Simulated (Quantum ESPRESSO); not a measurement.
# GaN (4H polytype, cell built by hand): band edges, effective masses and transport

Wanted: the gap, valleys, effective masses and constant-relaxation-time transport of GaN (4H polytype, cell built by hand).

Main program and level: Quantum ESPRESSO 7.5; DFT PBEsol, scalar-relativistic, plane waves, GBRV ultrasoft pseudopotentials.

**Measured values to reproduce.**

For GaN, wurtzite (bulk w-GaN, literature), “Vacancy defect in bulk and at (10overline10) surface of GaN: A combined first-principles theoretical and experimental analysis” (2017, arxiv:1710.05670) quotes earlier work: lattice constant a (a, Expt. column of Table I) 3.189 Å.

For GaN, wurtzite (literature experimental value, sample not described, 2 K), “On the origin of Blue Luminescence in Mg doped GaN” (2017, arxiv:1708.04036) quotes earlier work: band gap (band gap at 2 K) 3.51 eV [Literature value quoted for comparison without method or sample details; may be an …].

“Temperature dependent photon emission spectra of free excitons in phonon field of GaN” (2005, arxiv:cond-mat/0501724) quotes from earlier work for GaN, wurtzite (literature value used as model input): effective mass (electron effective mass, quoted measured value) 0.2 m0 [literature value quoted in passing as well measured; method, direction and temperature …].

## (1) Starting point

It takes space group P6_3mc (No. 186, hexagonal). The conventional cell has a = 3.189 Å, b = 3.189 Å, c = 10.415 Å, α = 90.00°, β = 90.00°, γ = 120.00°. Ga has 4 N at 1.95 Å nearest. Nearest to Ga lie 4 N at 1.95 Å. Nearest to N lie 4 Ga at 1.95 Å. N has 4 Ga at 1.95 Å nearest. Farther neighbours and most contacts between anions are not listed.

## (2) A first look on a coarse mesh

A cheap first run: it tells metal from semiconductor and sets the mesh and the occupations of what follows.

probe.in reads:

```
&CONTROL
  calculation = 'scf'
  prefix      = 'x'
  outdir      = './tmp'
  pseudo_dir  = './pseudo'
  tprnfor     = .true.
  tstress     = .true.
  verbosity   = 'high'
/
&SYSTEM
  ibrav       = 0
  nat         = 8
  ntyp        = 2
  ecutwfc     = 45.0
  ecutrho     = 270.0
  occupations = 'smearing'
  smearing    = 'gaussian'
  degauss     = 0.01
/
&ELECTRONS
  conv_thr         = 1.0d-07
  mixing_beta      = 0.7
  electron_maxstep = 100
/
ATOMIC_SPECIES
 Ga     69.7230  Ga.upf
 N      14.0070  N.upf
CELL_PARAMETERS angstrom
     3.189000000    0.000000000    0.000000000
    -1.594500000    2.761755000    0.000000000
     0.000000000    0.000000000   10.415230000
ATOMIC_POSITIONS crystal
 Ga     0.666667000   0.333333000   0.000000000
 Ga     0.000000000   0.000000000   0.250000000
 Ga     0.333333000   0.666667000   0.500000000
 Ga     0.000000000   0.000000000   0.750000000
 N      0.666667000   0.333333000   0.187500000
 N      0.000000000   0.000000000   0.437500000
 N      0.333333000   0.666667000   0.687500000
 N      0.000000000   0.000000000   0.937500000
K_POINTS automatic
 6 6 2 0 0 0
```

Command:

```bash
$ OMP_NUM_THREADS=1 mpirun -n 4 pw.x -nk 4 -in probe.in > probe.out
```

What it wrote:

```text
Program PWSCF v.7.5

     This program is part of the open-source Quantum ESPRESSO suite
     for quantum simulation of materials; please cite
         "P. Giannozzi et al., J. Phys.:Condens. Matter 21 395502 (2009);
         "P. Giannozzi et al., J. Phys.:Condens. Matter 29 465901 (2017);
         "P. Giannozzi et al., J. Chem. Phys. 152 154105 (2020);
     in publications or presentations arising from this work. More details at

     Message from routine setup:
     using ibrav=0 with symmetry is DISCOURAGED, use correct ibrav instead

     G-vector sticks info
     --------------------
     sticks:   dense  smooth     PW     G-vecs:    dense   smooth      PW
     Sum         673     451    139                46399    25135    4205

     Using Slab Decomposition

     bravais-lattice index     =            0
     lattice parameter (alat)  =       6.0263  a.u.
     unit-cell volume          =     619.0206 (a.u.)^3
     number of atoms/cell      =            8
     number of atomic types    =            2
     number of electrons       =        96.00
     number of Kohn-Sham states=           58
     kinetic-energy cutoff     =      45.0000  Ry
     charge density cutoff     =     270.0000  Ry
     scf convergence threshold =      1.0E-07
     mixing beta               =       0.7000
     number of iterations used =            8  plain     mixing
     Exchange-correlation= SLA  PW   PSX  PSC
                           (   1   4  10   8   0   0   0)

     celldm(1)=   6.026337  celldm(2)=   0.000000  celldm(3)=   0.000000
     celldm(4)=   0.000000  celldm(5)=   0.000000  celldm(6)=   0.000000

     crystal axes: (cart. coord. in units of alat)
               a(1) = (   1.000000   0.000000   0.000000 )
               a(2) = (  -0.500000   0.866025   0.000000 )
               a(3) = (   0.000000   0.000000   3.265986 )

     reciprocal axes: (cart. coord. in units 2 pi/alat)
               b(1) = (  1.000000  0.577350 -0.000000 )
               b(2) = (  0.000000  1.154701  0.000000 )
               b(3) = (  0.000000 -0.000000  0.306186 )

     PseudoPot. # 1 for Ga read from file:
     ./pseudo/Ga.upf
     Pseudo is Ultrasoft + core correction, Zval = 19.0
     Using radial grid of  871 points,  6 beta functions with:
                l(1) =   0
                l(2) =   0
                l(3) =   1
                l(4) =   1
                l(5) =   2
                l(6) =   2
     Q(r) pseudized with  8 coefficients,  rinner =    1.250   1.250   1.250
                                                       1.250   1.250

     PseudoPot. # 2 for N  read from file:
     ./pseudo/N.upf
     Pseudo is Ultrasoft + core correction, Zval =  5.0
     Using radial grid of  729 points,  4 beta functions with:
                l(1) =   0
                l(2) =   0
                l(3) =   1
                l(4) =   1
     Q(r) pseudized with  8 coefficients,  rinner =    0.900   0.900   0.900

     atomic species   valence    mass     pseudopotential
     Ga               19.00    69.72300     Ga( 1.00)
     N                 5.00    14.00700     N ( 1.00)

     12 Sym. Ops. (no inversion) found ( 6 have fractional translation)

                                    s                        frac. trans.

      isym =  1     identity

 cryst.   s( 1) = (     1          0          0      )
                  (     0          1          0      )
                  (     0          0          1      )

 cart.    s( 1) = (  1.0000000  0.0000000  0.0000000 )
                  (  0.0000000  1.0000000  0.0000000 )
                  (  0.0000000  0.0000000  1.0000000 )

      isym =  2     180 deg rotation - cart. axis [0,0,1]

 cryst.   s( 2) = (    -1          0          0      )    f =(  0.0000000 )
                  (     0         -1          0      )       (  0.0000000 )
                  (     0          0          1      )       (  0.5000000 )

 cart.    s( 2) = ( -1.0000000  0.0000000  0.0000000 )    f =(  0.0000000 )
                  (  0.0000000 -1.0000000  0.0000000 )       (  0.0000000 )
                  (  0.0000000  0.0000000  1.0000000 )       (  1.6329931 )

      isym =  3      60 deg rotation - cryst. axis [0,0,1]

 cryst.   s( 3) = (     1          1          0      )    f =( -0.0000010 )
                  (    -1          0          0      )       (  0.0000000 )
                  (     0          0          1      )       (  0.5000000 )

 cart.    s( 3) = (  0.5000000 -0.8660254  0.0000000 )    f =( -0.0000010 )
                  (  0.8660254  0.5000000  0.0000000 )       (  0.0000000 )
                  (  0.0000000  0.0000000  1.0000000 )       (  1.6329931 )

      isym =  4      60 deg rotation - cryst. axis [0,0,-1]

 cryst.   s( 4) = (     0         -1          0      )    f =( -0.0000000 )
                  (     1          1          0      )       (  0.0000010 )
                  (     0          0          1      )       (  0.5000000 )

 cart.    s( 4) = (  0.5000000  0.8660254  0.0000000 )    f =( -0.0000005 )
                  ( -0.8660254  0.5000000  0.0000000 )       (  0.0000009 )
                  (  0.0000000  0.0000000  1.0000000 )       (  1.6329931 )

      isym =  5     120 deg rotation - cryst. axis [0,0,1]

 cryst.   s( 5) = (     0          1          0      )
                  (    -1         -1          0      )
                  (     0          0          1      )

 cart.    s( 5) = ( -0.5000000 -0.8660254  0.0000000 )
                  (  0.8660254 -0.5000000  0.0000000 )
                  (  0.0000000  0.0000000  1.0000000 )

      isym =  6     120 deg rotation - cryst. axis [0,0,-1]

 cryst.   s( 6) = (    -1         -1          0      )
                  (     1          0          0      )
                  (     0          0          1      )

 cart.    s( 6) = ( -0.5000000  0.8660254  0.0000000 )
                  ( -0.8660254 -0.5000000  0.0000000 )
                  (  0.0000000  0.0000000  1.0000000 )

      isym =  7     inv. 180 deg rotation - cart. axis [0,1,0]

 cryst.   s( 7) = (     1          0          0      )    f =( -0.0000010 )
                  (    -1         -1          0      )       (  0.0000000 )
                  (     0          0          1      )       (  0.5000000 )

 cart.    s( 7) = (  1.0000000  0.0000000  0.0000000 )    f =( -0.0000010 )
                  (  0.0000000 -1.0000000  0.0000000 )       (  0.0000000 )
                  (  0.0000000  0.0000000  1.0000000 )       (  1.6329931 )

      isym =  8     inv. 180 deg rotation - cart. axis [1,0,0]

 cryst.   s( 8) = (    -1          0          0      )
[...]
20.5914  20.5915

     occupation numbers
[...]
0.0000   0.0000

          k = 0.0000 0.3849 0.0000 (  3153 PWs)   bands (ev):

[...]
19.8276  21.1384

     occupation numbers
[...]
0.0000   0.0000

          k = 0.0000 0.3849-0.1531 (  3156 PWs)   bands (ev):

[...]
20.5385  20.5385

     occupation numbers
[...]
0.0000   0.0000

          k = 0.0000-0.5774 0.0000 (  3134 PWs)   bands (ev):

[...]
19.9296  20.9139

     occupation numbers
[...]
0.0000   0.0000

          k = 0.0000-0.5774-0.1531 (  3136 PWs)   bands (ev):

[...]
20.3326  20.3326

     occupation numbers
[...]
k = 0.1667 0.2887 0.0000 (  3159 PWs)   bands (ev):

[...]
occupation numbers
[...]
k = 0.1667 0.2887-0.1531 (  3172 PWs)   bands (ev):

[...]
occupation numbers
[...]
k = 0.1667 0.4811 0.0000 (  3133 PWs)   bands (ev):

[...]
19.3939  20.2823

     occupation numbers
[...]
0.0000   0.0000

          k = 0.1667 0.4811-0.1531 (  3152 PWs)   bands (ev):

[...]
19.8994  19.8994

     occupation numbers
[...]
0.0000   0.0000

          k = 0.3333 0.5774 0.0000 (  3168 PWs)   bands (ev):

[...]
19.6574  20.3871

     occupation numbers
[...]
0.0000   0.0000

          k = 0.3333 0.5774-0.1531 (  3126 PWs)   bands (ev):

[...]
16.0511  16.0511  17.7519  17.7520  18.0961  18.0961  18.3460  18.3460
    19.8398  19.8398

     occupation numbers
     1.0000   1.0000   1.0000   1.0000   1.0000   1.0000   1.0000   1.0000
     1.0000   1.0000   1.0000   1.0000   1.0000   1.0000   1.0000   1.0000
     1.0000   1.0000   1.0000   1.0000   1.0000   1.0000   1.0000   1.0000
     1.0000   1.0000   1.0000   1.0000   1.0000   1.0000   1.0000   1.0000
     1.0000   1.0000   1.0000   1.0000   1.0000   1.0000   1.0000   1.0000
     1.0000   1.0000   1.0000   1.0000   1.0000   1.0000   1.0000   1.0000
     0.0000   0.0000   0.0000   0.0000   0.0000   0.0000   0.0000   0.0000
     0.0000   0.0000

     the Fermi energy is    11.7629 ev

!    total energy              =   -1740.67694000 Ry
     estimated scf accuracy    <          2.6E-09 Ry
     smearing contrib. (-TS)   =      -0.00000000 Ry
     internal energy E=F+TS    =   -1740.67694000 Ry

     The total energy is F=E-TS. E is the sum of the following terms:
     one-electron contribution =   -1350.24351498 Ry
     hartree contribution      =     725.19827790 Ry
     xc contribution           =    -213.85329605 Ry
     ewald contribution        =    -901.77840688 Ry

     convergence has been achieved in  11 iterations

     Forces acting on atoms (cartesian axes, Ry/au):

     atom    1 type  1   force =    -0.00000000   -0.00000000    0.00004660
     atom    2 type  1   force =     0.00000000    0.00000000   -0.00296556
     atom    3 type  1   force =     0.00000000    0.00000000    0.00004660
     atom    4 type  1   force =    -0.00000000   -0.00000000   -0.00296556
     atom    5 type  2   force =    -0.00000000    0.00000000    0.00208582
     atom    6 type  2   force =     0.00000000    0.00000000    0.00083314
     atom    7 type  2   force =     0.00000000    0.00000000    0.00208582
     atom    8 type  2   force =     0.00000000    0.00000000    0.00083314
     The non-local contrib.  to forces
     atom    1 type  1   force =    -0.00000000   -0.00000000   -0.00753514
     atom    2 type  1   force =     0.00000000   -0.00000000    0.00499070
     atom    3 type  1   force =     0.00000000    0.00000000   -0.00753514
     atom    4 type  1   force =     0.00000000    0.00000000    0.00499070
     atom    5 type  2   force =    -0.00000000    0.00000000    0.00515135
     atom    6 type  2   force =     0.00000000    0.00000000    0.01090451
     atom    7 type  2   force =     0.00000000    0.00000000    0.00515135
     atom    8 type  2   force =     0.00000000   -0.00000000    0.01090451
     The ionic contribution  to forces
[...]
The local contribution  to forces
[...]
The core correction contribution to forces
[...]
The Hubbard contrib.    to forces
[...]
The SCF correction term to forces
     atom    1 type  1   force =    -0.00000001    0.00000000    0.00010732
     atom    2 type  1   force =     0.00000001   -0.00000000   -0.00008899
     atom    3 type  1   force =     0.00000002   -0.00000001    0.00010732
     atom    4 type  1   force =     0.00000001   -0.00000000   -0.00008899
     atom    5 type  2   force =    -0.00000000    0.00000000   -0.00001835
     atom    6 type  2   force =    -0.00000000    0.00000000    0.00002196
     atom    7 type  2   force =     0.00000000   -0.00000000   -0.00001835
     atom    8 type  2   force =     0.00000000   -0.00000000    0.00002196

     Total force =     0.005261     Total SCF correction =     0.000201

     Computing stress (Cartesian axis) and pressure

          total   stress  (Ry/bohr**3)                   (kbar)     P=      -19.30
  -0.00012999  -0.00000000   0.00000000          -19.12       -0.00        0.00
  -0.00000000  -0.00012999   0.00000000           -0.00      -19.12        0.00
  -0.00000000  -0.00000000  -0.00013372           -0.00       -0.00      -19.67

     kinetic stress (kbar)  21361.27     -0.00      0.00
                               -0.00  21361.27      0.00
                                0.00      0.00  21355.07

     local   stress (kbar)  -2282.71      0.06      0.00
                                0.06  -2282.64     -0.00
                                0.00     -0.00  -3945.98

     nonloc. stress (kbar)   9829.38     -0.00     -0.00
                               -0.00   9829.38     -0.00
                               -0.00     -0.00   9828.25

     hartree stress (kbar)  57199.10     -0.00      0.00
                               -0.00  57199.10      0.00
                                0.00      0.00  57939.11

     exc-cor stress (kbar)  -6632.74     -0.00      0.00
                               -0.00  -6632.74     -0.00
                                0.00     -0.00  -6632.45

     corecor stress (kbar)  -7750.19      0.00     -0.00
                                0.00  -7750.19      0.00
                               -0.00      0.00  -7750.09

     ewald   stress (kbar) -71743.22     -0.07     -0.00
                               -0.07 -71743.31      0.00
                               -0.00      0.00 -70813.57

     hubbard stress (kbar)      0.00      0.00      0.00
                                0.00      0.00      0.00
                                0.00      0.00      0.00

     DFT-D   stress (kbar)      0.00      0.00      0.00
[...]
XDM     stress (kbar)      0.00      0.00      0.00
[...]
dft-nl  stress (kbar)      0.00      0.00      0.00
                                0.00      0.00      0.00
                                0.00      0.00      0.00

     TS-vdW  stress (kbar)      0.00      0.00      0.00
                                0.00      0.00      0.00
                                0.00      0.00      0.00

     MDB     stress (kbar)      0.00      0.00      0.00
                                0.00      0.00      0.00
                                0.00      0.00      0.00

     3D-RISM stress (kbar)      0.00      0.00      0.00
                                0.00      0.00      0.00
                                0.00      0.00      0.00

     Writing all to output data dir ./tmp/x.save/ :
     XML data file, charge density, pseudopotentials, collected wavefunctions

   JOB DONE.
```

The job ended after 18 s (4 MPI ranks of Arm Neoverse V1, shared host; peak memory 0.12 GiB).

A gap read on the k-mesh alone can miss the band edges.

This step gave:

```
free energy                  : -23683.1163 eV
energy per atom              : -2960.3895 eV
volume per atom              : 11.47 Å³
pressure                     : -1.930 GPa
gap on the ground-state mesh : 1.744 eV
```

Force by atom:

```tsv
atom	x (eV/Å)	y (eV/Å)	z (eV/Å)	size
Ga1	0.0000	0.0000	0.0012	0.0012
Ga2	0.0000	0.0000	-0.0762	0.0762
Ga3	0.0000	0.0000	0.0012	0.0012
Ga4	0.0000	0.0000	-0.0762	0.0762
N5	0.0000	0.0000	0.0536	0.0536
N6	0.0000	0.0000	0.0214	0.0214
N7	0.0000	0.0000	0.0536	0.0536
N8	0.0000	0.0000	0.0214	0.0214
```

The cell starts stretched (-1.9 GPa), and the mesh shows a gap of 1.74 eV.

(Continued in part 2 of 6.)

[Launcher and loader lines and one remark on files are left out of these logs.]

[Logs are printed without paths, hosts, clocks, repeated set-up lines and the standing remarks that a program may print on its own settings, such as how far it seeks lower states.]

[Hosts, paths, dates, database ids (printed as entryN), source tags and the programs' standing remarks are cut or masked in the printed files.]
